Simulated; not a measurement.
# Te_C (+2) in a 54-atom cell of SiC (F-43m), part 2 of 2

How does the lattice of SiC (F-43m) respond to Te_C at charge +2, and which states lie at the filling edge? The model is a cell of 54 host atoms with 1 C taken out and 1 Te put in.

Plane-wave PAW DFT, r2SCAN; relaxation and single points of a defect supercell at fixed charge in a uniform background.

So far: The starting structure; Relaxation, r2SCAN.

## Step 3: Levels and charges at this geometry

Level of this step: plane-wave PAW DFT, r2SCAN; single point of a charged defect supercell on the structure relaxed with r2SCAN; PAW set soft_1.

This run also reports how far each state near the gap is spread.

qp2.point/input.yaml reads:

```yaml
crystal:
  checkpoint: "../qp2.relax.run"
  host: checkpoint
total_charge: 2
basis:
  ecutwfc: 500
  xc_grid: 2
hamiltonian:
  xc: r2scan
  pseudopotentials: { kind: paw, paw: { folder: soft_1 } }
kpoints:
  mp_grid: { grid: [2, 2, 2], shift: [0.5, 0.5, 0.5] }
scf:
  occupations: { method: fixed }
  max_iter: 100
output:
  forces: true
  eigenvalues: true
  charged_corrections:
    epsilon: 7.06
    static_epsilon: 10.43
    defect_position: [0.416667, 0.416667, 0.416667]
  eigenstates: { localisation: true }
  populations: true
checkpoint:
  read: "../qp2.relax.run"
  write: "../qp2.point.run"
  compress: false
  write_wavefunctions: false
  write_every: 100000
```

Command:

```
dft run input.yaml --threads 4 --pin off --max-ram 7536MiB --backend cpu --events-out ev --progress --plain --runs-dir out
```

Numbers of over 12 decimals in the logs are rounded to 6 here.

What it wrote:

```text
[...]
crystal.checkpoint: the structure is that of <dir>, a `relax` run, at its step 6: its result, under r2scan at a charge of 2 e; 54 atoms read, 0 with a starting moment; crystal.structure_sha256 for this input is
[...]
Crystal: 54 atoms, lattice volume = 558.142 Å³
Basis set: ecut = 500 eV, 14163 PW (Γ), exchange–correlation on 144×144×144 points (8 copies of the dense FFT grid, shifted against one another)
Bands: 167, of which v1, the nominal top of the filled ones, is band 113 counted from 1 (112 counted from 0)
Symmetry: 1 space group operations
[...]
k-points: 4 of 8 (time reversal used)
[...]
SCF iter   1: F=—  HF=-30824.477775 eV  |F-HF|=—  |Δ(HF+E_count)|=         —  Δρ=1.89e-6  dr2=2.15e-8  dr2_τ=3.04e-10  ethr=3.01e-11  ⟨swp⟩=3.0  Hψ=1578  notcnv=0
[...]
SCF iter   2: F=-30824.477775 eV  HF=-30824.477775 eV  |F-HF|=2.16e-9  |Δ(HF+E_count)|=   4.33e-9  Δρ=1.21e-6  dr2=9.14e-9  dr2_τ=1.17e-10  ethr=9.51e-12  ⟨swp⟩=3.0  Hψ=1251  notcnv=0
SCF 1 converged in 2 iterations: F = -30824.477775 eV  dr2 = 9.14e-9
[...]
SCF converged after 2 iterations
Free energy (F): -30824.477775 eV
[...]
Internal energy: -30824.477775 eV  (E = F + TS)
E sigma→0 (E₀):  -30824.477775 eV
Fermi energy:    9.963836 eV
[...]
--- Forces (eV/Å), atoms counted from 1 ---
  atom   1  Si     0.00078476     0.00078104     0.00117560
  atom   2  C      0.00117655     0.00351110     0.00195618
  [... 7 atoms left out ...]
  atom  10  C      0.00134179     0.00128565     0.00157094
  [... 1 atom left out ...]
  atom  12  C      0.00303049     0.00012272     0.00239134
  [... 3 atoms left out ...]
  atom  16  C     -0.00002569    -0.00012381     0.00108748
  [... 5 atoms left out ...]
  atom  22  C      0.00221697    -0.00229028    -0.00011320
  [... 1 atom left out ...]
  atom  24  C     -0.00001825     0.00029063     0.00192447
  [... 2 atoms left out ...]
  atom  27  Si    -0.00171281     0.00262286    -0.00520396
  atom  28  Te    -0.00040147    -0.00283987     0.00405406
  atom  29  Si     0.00215915     0.00414599     0.00280646
  [... 3 atoms left out ...]
  atom  33  Si    -0.00171937     0.00240499     0.00073428
  [... 11 atoms left out ...]
  atom  45  Si     0.00386952    -0.00125092    -0.00133245
  [... 9 atoms left out ...]
  max |Σ_I F_I| component: 8.63e-4 eV/Å
--- Charged-cell corrections in eV (Makov–Payne, q = +2.000 e, ε = 7.060 of the electrons, 10.430 with the ions) ---
[...]
E_corr1          = +1.430985  (monopole, q²α_M/2εL)
  F Makov-Payne    = n/a  (the rows are of the electrons' constant alone; dft place-levels tells what screens the charge)
[...]
--- Band table (eV) ---
[...]
[... further k-points left out ...]
--- Löwdin populations: 54 sites ---
  site symbol       q [e]
     0     Si      2.9224
     1      C      4.9579
  [... 7 atoms left out ...]
     9      C      4.9607
  [... 1 atom left out ...]
    11      C      4.9624
  [... 3 atoms left out ...]
    15      C      4.9624
  [... 5 atoms left out ...]
    21      C      4.9607
  [... 1 atom left out ...]
    23      C      4.9623
  [... 2 atoms left out ...]
    26     Si      3.1009
    27     Te     15.2723
    28     Si      3.1010
  [... 3 atoms left out ...]
    32     Si      3.1010
  [... 11 atoms left out ...]
    44     Si      3.1010
  [... 9 atoms left out ...]
  spilling = 0.010036 (of n_electrons = 226.000000)
```

Elapsed: 18 s, on 4 threads of Arm Neoverse V2, shared host; peak memory 2.4 GiB.

States next to the filling edge at the first k-point, on the run's own zero (eigenstates.tsv). The participation number counts the atoms that a state is spread over, of 54; bands count from 0.

```
spin  band  energy (eV)  occupation  participation  largest share on  share
both   107        9.139        2.00           34.0               C18   0.07
both   108        9.320        2.00           22.2              Te28   0.11
both   109        9.480        2.00           31.9              Te28   0.06
both   110        9.481        2.00           31.9              Te28   0.06
both   111        9.964        2.00           26.5              Te28   0.09
both   112        9.964        2.00           26.5              Te28   0.09
both   113       12.233        0.00           37.8              Si27   0.07
both   114       12.519        0.00           39.5              Si45   0.07
both   115       12.520        0.00           39.5              Si29   0.06
both   116       13.293        0.00           42.5              Si27   0.05
both   117       13.387        0.00           44.2              Te28   0.04
```

Under r2SCAN at the first k-point of a 2×2×2 shifted mesh, the highest filled state is spread over 26 of 54 atoms, and the lowest empty one, 2.27 eV above it, is spread over 38 of 54 atoms.

Löwdin populations of the atoms near the centre, and their excess over far atoms of the same element, which can also hold differences between inequivalent host sites (the log counts sites from 0):

```
atom  distance from the centre (Å)  electrons  excess
Te28                          0.00     15.272       -
Si29                          2.30      3.101   0.177
Si33                          2.30      3.101   0.177
Si27                          2.30      3.101   0.177
Si45                          2.31      3.101   0.177
 C10                          3.13      4.961   0.006
 C12                          3.13      4.962   0.007
 C16                          3.13      4.962   0.007
```

From the caveats of place-levels on the r2SCAN run of this state at a 2×2×2 shifted mesh, each cut to its opening words:

- charge +2: it parts from the run at its places by a charge that spreads by about 2.4 Å along one vector (1.3 Å or more is wide), by its potential at epsilon 7.06, taken [...]

## Step 4: Summary of results

| Quantity | Value |
| --- | --- |
| charge | +2 |
| total moment | none, the run has no spin polarisation |
| energy gained in the first finished relaxation of this state as set up | 19.03 eV, from the randomly displaced start |
| largest displacement from the ideal sites | 0.42 Å |
| neighbours of Te28 | Si 2.30, Si 2.30, Si 2.30, Si 2.30, C 3.13, C 3.13, C 3.13, C 3.13, C 3.13, C 3.13, C 3.13, C 3.13, C 3.13, C 3.13 Å |
| move of Te28 off its site | 0.00 Å |
| highest filled state at the first k-point | spread over 26 of 54 atoms |
| lowest empty state at the first k-point | 2.27 eV above it, spread over 38 of 54 atoms |

What this shows: At charge +2 the cell relaxes by 19.03 eV from its start (a figure that depends in part on that start) in its first finished relaxation; after the last one (r2SCAN) atoms stand up to 0.42 Å from the ideal sites; at the first k-point the highest filled state is spread over 26 of 54 atoms and the lowest empty one lies 2.27 eV above it. place-levels (r2SCAN) holds charge +2 at 0 μB, and puts (+2/+1) at 1.31 eV above the valence top, with a gap of 1.71 eV. The energy fell by 19.028 eV from the randomly displaced start; against the sites as typed, Si27 ends farthest off, by 0.42 Å, once the mean shift is taken out. Against a neutral run at the same places, place-levels reads the difference in charge as wide (2.40 Å where it is widest against the cell, wide from 1.31 Å); the carrier so read can be that of either run. Limits: r2SCAN makes the gap too small and tends to spread out bound carriers; spin–orbit coupling, which can matter with heavy atoms, is left out.

[Logs are printed without paths, hosts, clocks, repeated set-up lines and the standing remarks that a program may print on its own settings, such as how far it seeks lower states.]

[Hosts, paths, dates, database ids (printed as entryN), source tags and the programs' standing remarks are cut or masked in the printed files.]

[A defect's name tells the site on which it was built; relaxed atoms can leave that site.]

[For some hosts the program warned that the k-mesh of the response run may be too coarse for force constants and the static dielectric constant; such warnings are not shown here.]
